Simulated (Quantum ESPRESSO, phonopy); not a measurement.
## BaO: free energy at 0 K against volume, fitted and tested on a withheld row

The database entry behind the starting cell differs from later determinations by our own check (about 0.7 % short), so it need not match the best structure at ambient conditions.

System: BaO, 1 Ba and 1 O in the cell, space group Fm-3m. From the study “BaO (Fm-3m): a volume series of phonon spectra”.

Method: DFT LDA, scalar-relativistic, plane waves, GBRV ultrasoft pseudopotentials (Quantum ESPRESSO 7.5). Settings shared by all rows: cutoff 45 Ry. The q-mesh is coarse, and the expansion can converge slowly with it.

Results; the value marked ? is withheld:

```csv
volume (Å³/atom),free energy at 0 K (meV/atom)
19.718,7.86
20.023,3.01
20.328,?
20.633,1.08
20.937,3.58
21.242,8.17
21.547,14.64
```

Q: Fit the rows given and predict the free energy at 0 K at volume = 20.328 Å³/atom.

**Law.** Energy against volume follows the Birch–Murnaghan form, which is a polynomial in the Eulerian strain: third order, a cubic in t = (V/20.633)^(−2/3) − 1. In symbols, E = c0 + c1 t + c2 t² + c3 t³, with free energy at 0 K in meV/atom.

**Fit.** Least squares on 6 rows gives c0 = 1.0818, c1 = -144.127, c2 = 11766.8 and c3 = 3912.65.

```csv
volume (Å³/atom),t,computed,fit,computed − fit
19.718,0.030702,7.86,7.861,-0.001
20.023,0.020208,3.01,3.007,0.003
20.633,0,1.08,1.082,-0.002
20.937,-0.0097034,3.58,3.585,-0.005
21.242,-0.019206,8.17,8.162,0.008
21.547,-0.028483,14.64,14.643,-0.003
```

The slope vanishes at t = 0.006106, so the minimum lies at V = 20.633 × (1 + t)^(−3/2) = 20.45 Å³/atom. There B = V d²E/dV² = (4/9)(1 + t)² (d²E/dt²) / V = 83.5 GPa.

**Prediction.** At volume = 20.328 Å³/atom, t = 0.0099778, so the law predicts 0.819 meV/atom. The computed value is 0.78 meV/atom, 0.039 below the prediction. The row lies between fitted rows, so this is an interpolation. The miss is 9.4 times the rms residual of the fit, 0.004.

Wall times in the study that this comes from, which may hold more runs than are used here (LDA, BaO, cutoff 45 Ry), on shared hosts:

| program | run | atoms | k-mesh | supercell | hardware | runs | wall time |
| --- | --- | --- | --- | --- | --- | --- | --- |
| Quantum ESPRESSO's pw.x | SCF | 2 | 6×6×6 | – | 8 MPI ranks of Arm Neoverse V1 | 1 | 2.2 s |
| Quantum ESPRESSO's pw.x | cell relaxation | 2 | 8×8×8 | – | 8 MPI ranks of Arm Neoverse V1 | 1 | 9.8 s |
| Quantum ESPRESSO's pw.x | SCF | 2 | 8×8×8 | – | 8 MPI ranks of Arm Neoverse V1 | 7 | 3 to 3.5 s each |
| Quantum ESPRESSO's ph.x | phonons by linear response | 2 | 8×8×8 | – | 8 MPI ranks of Arm Neoverse V1 | 7 | 35 to 42 s each |
| Quantum ESPRESSO's pw.x | SCF | 16 in the unit cell | 3×3×3 | 2×2×2 | 4 MPI ranks of Arm Neoverse V1 | 8 | 81 s to 1.8 min each |

Each time is that of one step. Some steps read the files of earlier runs, which need not all be listed here.

[Logs are printed without paths, hosts, clocks, repeated set-up lines and the standing remarks that a program may print on its own settings, such as how far it seeks lower states.]

[Hosts, paths, dates, database ids (printed as entryN), source tags and the programs' standing remarks are cut or masked in the printed files.]

[A step with changed settings may run another functional than the one named; its input shows which.]
